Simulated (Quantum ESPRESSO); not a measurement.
**HfS2 (P-3m1): modes at Γ and the response to a field**

Aim: the zone-centre modes of HfS2 (P-3m1).

Calculated with Quantum ESPRESSO 7.5; DFT LDA, scalar-relativistic, plane waves, PseudoDojo norm-conserving pseudopotentials.

The experiments to compare with:

“Stress-Tuned Optical Transitions in Layered 1T-MX2 (M=Hf, Zr, Sn; X=S, Se) Crystals” (2022, pmc:9565717) quotes from earlier work for HfS2, 1T layered (bulk crystal): lattice constant a (a, quoted experimental value) 3.63 Å [Literature value; measurement temperature not stated.]; lattice constant c (c, quoted experimental value) 5.86 Å [Literature value; measurement temperature not stated.].

“The effect of temperature and excitation energy on Raman scattering in bulk HfS2” (2022, arxiv:2212.05924) reports for HfS2, 1T, by Raman scattering, 1.96 eV excitation (CVT-grown single crystal with iodine transport agent, 300 K): Raman mode (Eg (in-plane) at Gamma) 260.8 cm⁻¹; Raman mode (A1g (out-of-plane) at Gamma) 337.4 cm⁻¹.

This is a report of a sequence of runs, with most program output left out.

## (1) Set-up

The structure is trigonal, space group P-3m1 (No. 164). The conventional cell has a = 3.640 Å, b = 3.640 Å, c = 6.056 Å, α = 90.00°, β = 90.00°, γ = 120.00°. Nearest to Hf lie 6 S at 2.54 Å. Nearest to S lie 3 Hf at 2.54 Å. Farther neighbours and most contacts between anions are not listed.

## (2) A probe with smearing

A cheap run with smearing and empty bands tells whether the crystal has a gap, which decides between fixed occupations and smearing later on.

probe.in

```
 &control
    calculation='scf',
    prefix='x',
    outdir='./tmp',
    pseudo_dir='./pseudo',
    tprnfor=.true.,
    tstress=.true.,
    verbosity='high',
 /
 &system
    ibrav=4,
    celldm(1)=6.87796849,
    celldm(3)=1.66376956,
    nat=3,
    ntyp=2,
    ecutwfc=58.0,
    occupations='smearing',
    smearing='gaussian',
    degauss=0.01,
 /
 &electrons
    conv_thr=1.0d-07,
    mixing_beta=0.7,
    electron_maxstep=100,
 /
ATOMIC_SPECIES
 Hf    178.4900  Hf.upf
 S      32.0600  S.upf
ATOMIC_POSITIONS crystal
 Hf     0.000000000   0.000000000   0.000000000
 S      0.666666670   0.333333330   0.763952050
 S      0.333333330   0.666666670   0.236047950
K_POINTS automatic
 6 6 4 0 0 0
```

The run is started by

```sh
> OMP_NUM_THREADS=1 mpirun -n 4 pw.x -nk 4 -in probe.in > probe.out
```

It took 6.5 s on 4 MPI ranks of Arm Neoverse V1, shared host.

Numbers from this step:

```
volume per atom   : 23.16 Å³
pressure          : -4.536 GPa
gap on the k-mesh : 1.072 eV
```

A gap of 1.1 eV opens on this mesh, so the crystal is taken as an insulator; the start stands at -4.5 GPa.

## (3) Relaxation

The relaxation runs at a cutoff a fifth above that of the response, since stress converges more slowly with the basis than frequencies do. Forces and stress are brought to rest with tight thresholds.

relax.in

```
 &control
    calculation='vc-relax',
    prefix='x',
    outdir='./tmp',
    pseudo_dir='./pseudo',
    tprnfor=.true.,
    tstress=.true.,
    forc_conv_thr=2.0d-05,
    etot_conv_thr=1.0d-07,
    nstep=40,
 /
 &system
    ibrav=4,
    celldm(1)=6.87796849,
    celldm(3)=1.66376956,
    nat=3,
    ntyp=2,
    ecutwfc=70,
    occupations='fixed',
    nbnd=14,
 /
 &electrons
    conv_thr=1.0d-11,
    mixing_beta=0.7,
    electron_maxstep=100,
 /
 &ions
 /
 &cell
    press_conv_thr=0.2,
 /
ATOMIC_SPECIES
 Hf    178.4900  Hf.upf
 S      32.0600  S.upf
ATOMIC_POSITIONS crystal
 Hf     0.000000000   0.000000000   0.000000000
 S      0.666666670   0.333333330   0.763952050
 S      0.333333330   0.666666670   0.236047950
K_POINTS automatic
 9 9 4 0 0 0
```

The run is started by

```sh
> OMP_NUM_THREADS=1 mpirun -n 4 pw.x -nk 4 -in relax.in > relax.out
```

Wall time 3.8 min (4 MPI ranks).

Step by step:

```tsv
step	energy less that of the first step (eV)	largest force (eV/Å)	pressure (GPa)	volume (Å³)
1	0.0000	0.3016	-4.61	69.47
2	-0.0372	0.0440	-2.08	67.85
3	-0.0483	0.2711	-0.10	66.51
4	-0.0518	0.2585	0.13	66.14
5	-0.0557	0.2025	0.13	65.80
6	-0.0594	0.1117	0.01	65.35
7	-0.0617	0.0175	-0.15	64.83
8	-0.0636	0.0280	-0.24	64.42
9	-0.0669	0.0671	-0.30	63.83
10	-0.0713	0.0959	-0.30	63.05
11	-0.0761	0.1089	-0.19	62.01
12	-0.0781	0.0803	-0.09	61.54
13	-0.0788	0.0374	-0.11	61.80
14	-0.0790	0.0031	-0.02	61.93
15	-0.0790	0.0003	0.00	61.92
16	-0.0788	0.0003	-0.01	61.92
```

```tsv
conventional cell, symmetrised	before	after	change
a (Å)	3.640	3.549	-2.5 %
b (Å)	3.640	3.549	-2.5 %
c (Å)	6.056	5.675	-6.3 %
volume (Å³/atom)	23.16	20.64	-10.9 %
```

The atoms that moved most (Å, as changes of fractional coordinates times the final cell):

```tsv
atom	dx	dy	dz	length
S2	0.000	0.000	-0.102	0.102
S3	0.000	0.000	0.102	0.102
```

The relaxed structure:

```
Hf S
1.0
     3.54950    0.00000    0.00000
    -1.77475    3.07396    0.00000
     0.00000    0.00000    5.67529
Hf S
1 2
Direct
  0.00000 0.00000 0.00000
  0.66667 0.33333 0.74599
  0.33333 0.66667 0.25401
```

The last row of the table of steps is pw.x's closing run on a basis chosen anew for the final cell, so its energy can jump.

This step gave:

| Item | Value |
| --- | --- |
| volume per atom | 20.64 Å³ |
| pressure | -0.005667 GPa |
| gap on the k-mesh | 0.6546 eV |

The volume changes by -10.9 % from the cell with which this run began.

## (4) Self-consistent run for the response

The response is built on this ground state, so it is converged far tighter than an energy would need. With a gap, occupations are fixed, which also allows the response to an electric field.

scf.in

```
 &control
    calculation='scf',
    prefix='x',
    outdir='./tmp',
    pseudo_dir='./pseudo',
    tprnfor=.true.,
    tstress=.true.,
 /
 &system
    ibrav=4,
    celldm(1)=6.70757894,
    celldm(3)=1.59890003,
    nat=3,
    ntyp=2,
    ecutwfc=58.0,
    occupations='fixed',
    nbnd=14,
 /
 &electrons
    conv_thr=1.0d-12,
    mixing_beta=0.7,
    electron_maxstep=100,
 /
ATOMIC_SPECIES
 Hf    178.4900  Hf.upf
 S      32.0600  S.upf
ATOMIC_POSITIONS crystal
 Hf     0.000000000   0.000000000   0.000000000
 S      0.666666667   0.333333333   0.745994782
 S      0.333333333   0.666666667   0.254005218
K_POINTS automatic
 9 9 4 0 0 0
```

The run is started by

```sh
> OMP_NUM_THREADS=1 mpirun -n 4 pw.x -nk 4 -in scf.in > scf.out
```

Wall time 16 s (4 MPI ranks).

Read from the output:

| Item | Value |
| --- | --- |
| pressure | -0.007667 GPa |
| gap on the k-mesh | 0.6545 eV |

The cell stands at -0.0077 GPa, close enough for phonons.

## (5) Zone-centre response

At q = 0 one unit cell holds all displacements; symmetry groups them into irreducible representations that are solved one by one. The response to a field gives ε∞ and the Born charges, which polar modes need.

ph.in

```
phonons
 &inputph
    prefix='x',
    outdir='./tmp',
    fildyn='g.dyn',
    tr2_ph=1.0d-18,
    epsil=.true.,
 /
0.000000000000 0.000000000000 0.000000000000
```

The run is started by

```sh
> OMP_NUM_THREADS=1 mpirun -n 4 ph.x -nk 4 -in ph.in > ph.out
```

Elapsed: 6.6 min, on 4 MPI ranks; 26 min of CPU time.

Numbers from this step:

```
miss of the charge sum rule                                       : 0.09938 e
largest acoustic frequency at the zone centre before the sum rule : 0.65 cm⁻¹
highest optical zone-centre mode (no LO-TO term)                  : 334.8 cm⁻¹
lowest optical zone-centre mode                                   : 154.7 cm⁻¹
mean high-frequency dielectric constant                           : 10.75
largest Born charge in size (third of the trace)                  : 5.412 e
```

Born charge (rows field, columns displacement), before the sum rule (e), principal values of the symmetric part by kind of site:

```tsv
atom	atoms with these values	low	middle	high	mean
Hf1	1	2.15	7.04	7.04	5.41
S2	2	-3.57	-3.57	-1.08	-2.74
```

In full for S2:

```
-3.57  0.00  0.00
 0.00 -3.57  0.00
 0.00  0.00 -1.08
```

High-frequency dielectric tensor:

```
12.75  0.00  0.00
 0.00 12.75  0.00
 0.00  0.00  6.74
```

The acoustic modes at Γ come out as far as 0.7 cm⁻¹ from zero, where they should vanish, a small numerical error; the Born charges miss their sum rule by 0.099 e, too much: mesh or cutoff is short for the field response.

## (6) Modes with the sum rule

A rigid shift of the crystal must cost nothing, but grids and finite bases break this; the acoustic sum rule is imposed before the matrix is diagonalised again. With Born charges the intensities follow, and the static dielectric tensor.

dynmat.in

```
 &input
    fildyn='g.dyn',
    asr='crystal',
    fileig='dynmat.eig',
    lperm=.true.,
 /
```

The run is started by

```sh
> dynmat.x -in dynmat.in > dynmat.out
```

The job ended after 0.45 s (1 thread).

This step gave:

| Item | Value |
| --- | --- |
| mean static dielectric constant | 34.52 |

Unit eigenvectors of the mass-weighted matrix after the sum rule; no LO-TO term. Modes at Γ, with each element's share of the kinetic energy:

```tsv
mode	frequency (cm⁻¹)	symmetry	Hf %	S %
1	0.0	acoustic	74	26
2	0.0	acoustic	74	26
3	0.0	acoustic	74	26
4	154.7	Eu	26	74
5	154.7	Eu	26	74
6	265.0	Eg	0	100
7	265.0	Eg	0	100
8	308.6	A2u	26	74
9	334.8	A1g	0	100
```

Displacements in mode 4 (154.7 cm⁻¹), the largest set to 1:
```
Hf1 -0.36  0.04  0.00
S2   1.00 -0.12  0.00
S3   1.00 -0.12  0.00
```

Displacements in mode 9 (334.8 cm⁻¹), the largest set to 1:
```
Hf1  0.00  0.00  0.00
S2   0.00  0.00  1.00
S3   0.00  0.00 -1.00
```

Degenerate modes summed, no LO-TO term. Infrared lines, with heights relative to the strongest:

```tsv
position (cm⁻¹)	lines merged	label	IR intensity, relative
155	2	Eu	100
265	2	Eg	0.0
309	1	A2u	4.6
335	1	A1g	0.0
```

Static dielectric tensor (ions relaxed, fixed cell):

```
48.00  0.00  0.00
 0.00 48.00  0.00
 0.00  0.00  7.56
```

The rule moves no optical mode by more than 0.1 cm⁻¹.

## (7) Modes along a direction of q (1 0 0)

A longitudinal polar mode sets up a macroscopic field that stiffens it; the term hangs on the direction from which q goes to zero.

dynmat.in

```
 &input
    fildyn='g.dyn',
    asr='crystal',
    fileig='dynmat.eig',
    q(1)=1.0,
    q(2)=0.0,
    q(3)=0.0,
 /
```

The run is started by

```sh
> dynmat.x -in dynmat.in > dynmat.out
```

It took 0.45 s on 1 thread.

Numbers from this step:

```
highest mode moved by the LO-TO term : 300.1 cm⁻¹
```

Zone-centre frequencies as printed; negative means imaginary. Modes:

```tsv
mode	frequency (cm⁻¹)
1	0
2	0
3	0
4	154.7
5	265
6	265
7	300.1
8	308.6
9	334.8
```

The field moves one mode, from 155 to 300 cm⁻¹; the others stay.

## (8) Modes along a direction of q (0 0 1)

dynmat.in

```
 &input
    fildyn='g.dyn',
    asr='crystal',
    fileig='dynmat.eig',
    q(1)=0.0,
    q(2)=0.0,
    q(3)=1.0,
 /
```

The run is started by

```sh
> dynmat.x -in dynmat.in > dynmat.out
```

Wall time 0.45 s (1 thread).

This step gave:

- highest mode moved by the LO-TO term: 326.9 cm⁻¹

Zone-centre frequencies as printed; negative means imaginary. Modes:

```tsv
mode	frequency (cm⁻¹)
1	0
2	0
3	0
4	154.7
5	154.7
6	265
7	265
8	326.9
9	334.8
```

The field moves one mode, from 309 to 327 cm⁻¹; the others stay.

## (9) The LO-TO splitting (1 1 1)

dynmat.in

```
 &input
    fildyn='g.dyn',
    asr='crystal',
    fileig='dynmat.eig',
    q(1)=1.0,
    q(2)=1.0,
    q(3)=1.0,
 /
```

The run is started by

```sh
> dynmat.x -in dynmat.in > dynmat.out
```

It took 0.45 s on 1 thread.

Read from the output:

| Quantity | Value |
| --- | --- |
| highest mode moved by the LO-TO term | 320.1 cm⁻¹ |

Zone-centre frequencies as printed; negative means imaginary. Modes:

```tsv
mode	frequency (cm⁻¹)
1	0
2	0
3	0
4	154.7
5	265
6	265
7	267.2
8	320.1
9	334.8
```

The field moves 2 modes; the highest of them now lies at 320 cm⁻¹, where the highest that moved away lay at 309.

## (10) Outcome

| Quantity | Value |
| --- | --- |
| space group after relaxation | P-3m1 |
| volume per atom | 20.6 Å³ |
| gap on the k-mesh | 0.654 eV |
| highest optical zone-centre mode (no LO-TO term) | 334.8 cm⁻¹ |
| lowest optical zone-centre mode | 154.7 cm⁻¹ |
| highest mode moved by the LO-TO term (probably not converged in the k mesh) | 326.9 cm⁻¹ |
| mean high-frequency dielectric constant (probably not converged in the k mesh) | 10.7 |
| largest Born charge in size (third of the trace) (probably not converged in the k mesh) | 5.41 e |
| mean static dielectric constant (probably not converged in the k mesh) | 34.5 |
| imaginary optical modes at the zone centre (no q mesh in this session) | none |

What this shows: At the LDA level the optical modes of HfS2 (P-3m1) at the zone centre (no LO-TO term) run from 155 to 335 cm⁻¹. Along the directions run, the highest mode that the macroscopic field moves lies at 327 cm⁻¹. Lattice motion raises the mean dielectric constant from 10.75 to 34.52. The Born charges miss their sum rule by 0.099 e, a sign that the k mesh or the cutoff is short for the field response. ε∞, the Born charges and what follows from them are probably not converged in the k mesh. Of the 6 optical modes, 3 are infrared active alone and 3 are Raman active alone; inversion symmetry keeps the two sets apart. Left out of this account: PBE with PseudoDojo NC, since it is gradient-corrected and no frozen-mode check or second program bears its response out. What is said of the levels holds for those shown. These are harmonic frequencies at zero temperature: anharmonic shifts and linewidths and thermal expansion are left out. Spin-orbit coupling is left out, which can matter for the heavy elements here. The structure comes from a database and need not be the phase that is stable at ambient conditions.

Calculation against experiment:

```
                                      quantity  measured  LDA PseudoDojo norm-conserving, Quantum ESPRESSO
                        lattice constant a (Å)      3.63                                    3.549 (-2.2 %)
                        lattice constant c (Å)      5.86                                    5.675 (-3.2 %)
     Raman mode, Eg (in-plane) at Gamma (cm⁻¹)     260.8                                      265 (+1.6 %)
Raman mode, A1g (out-of-plane) at Gamma (cm⁻¹)     337.4                                      335 (-0.8 %)
```

Measured values from pmc:9565717 (2022) and arxiv:2212.05924 (2022).

How well it matches: The lattice constant a is off by -2.2 %: a clear miss. The lattice constant c is off by -3.2 %: a clear miss. The Raman mode is off by +1.6 %: good agreement. The Raman mode is off by -0.8 %: good agreement. The grades are ours: good and fair within 0.7 and 1.5 % for the lattice constant a, 0.8 and 2 % for the lattice constant c and 3 and 7 % for the Raman mode. For lattice constants and Raman mode the calculation has a static lattice, without zero-point motion or thermal expansion (measured at up to 300 K). Limits of convergence are named above.

[Host names and launcher messages were left out of these logs when they were recorded.]

[Logs are printed without paths, hosts, clocks, repeated set-up lines and the standing remarks that a program may print on its own settings, such as how far it seeks lower states.]

[Hosts, paths, dates, database ids (printed as entryN), source tags and the programs' standing remarks are cut or masked in the printed files.]
